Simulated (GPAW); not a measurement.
Two runs on Cu2O (Cuprite).

The database entry behind the starting cell differs from later determinations by our own check (0.1 to 0.3 % short, probably kX units), so it need not match the best structure at ambient conditions.

Symmetry: Pn-3m, No. 224, cubic system. The conventional cell has a = 4.260 Å, b = 4.260 Å, c = 4.260 Å, α = 90.00°, β = 90.00°, γ = 90.00°. Nearest to Cu lie 2 O at 1.84 Å. Nearest to O lie 4 Cu at 1.84 Å. Farther neighbours and most contacts between anions are not listed.

```xyz
6
Lattice="4.2600 0.0000 0.0000 0.0000 4.2600 0.0000 0.0000 0.0000 4.2600" Properties=species:S:1:pos:R:3 pbc="T T T"
Cu    1.0650    1.0650    1.0650
Cu    1.0650    3.1950    3.1950
Cu    3.1950    3.1950    1.0650
Cu    3.1950    1.0650    3.1950
O     0.0000    0.0000    0.0000
O     2.1300    2.1300    2.1300
```

The cell and positions come from the Crystallography Open Database and are kept as given unless a step says otherwise.

The first (GPAW, G0W0 on PBE, PAW, 4×4×4 mesh, 322 bands, screening to 150 eV, Godby-Needs plasmon pole) moved the gap on the mesh from 0.54 eV to 1.27 eV.

Question: What gap does the second give (GPAW, G0W0 with rALDA vertex on PBE, PAW, 4×4×4 mesh, 149 bands, screening to 90 eV, Godby-Needs plasmon pole)?

1.41 eV, that is +0.14 eV from the first. 

These stock PAW sets were not made for GW.

In the G0W0 with rALDA vertex run levels were corrected at 1 k point alone, so a gap called «on the mesh» is the least over those, and an edge elsewhere would be missed.

Wall times in the study that this comes from, which may hold more runs than are used here (GPAW, PBE, Cu2O, 6 atoms, k-mesh 4×4×4, cutoff 600 eV), all on 4 MPI ranks of AMD EPYC 9R45 (Zen 5), shared host:

| run | bands | screening cutoff | frequencies | wall time |
| --- | --- | --- | --- | --- |
| states at fixed density | 332 | – | – | 20 s |
| GW | 322 | 150 eV | plasmon pole | 10 min |
| GW | 149 | 90 eV | plasmon pole | 1.9 min |

Each time is that of one step. Some steps read the files of earlier runs, which need not all be listed here.

[Paths, hosts, dates, memory and timing lines, banners, echoed tables and standing remarks are left out of the program output.]

[Logs are printed without paths, hosts, clocks, repeated set-up lines and the standing remarks that a program may print on its own settings, such as how far it seeks lower states.]

[Runs of the session that timed out or met a known fault of the program may be left out.]

[Hosts, paths, dates, database ids (printed as entryN), source tags and the programs' standing remarks are cut or masked in the printed files.]
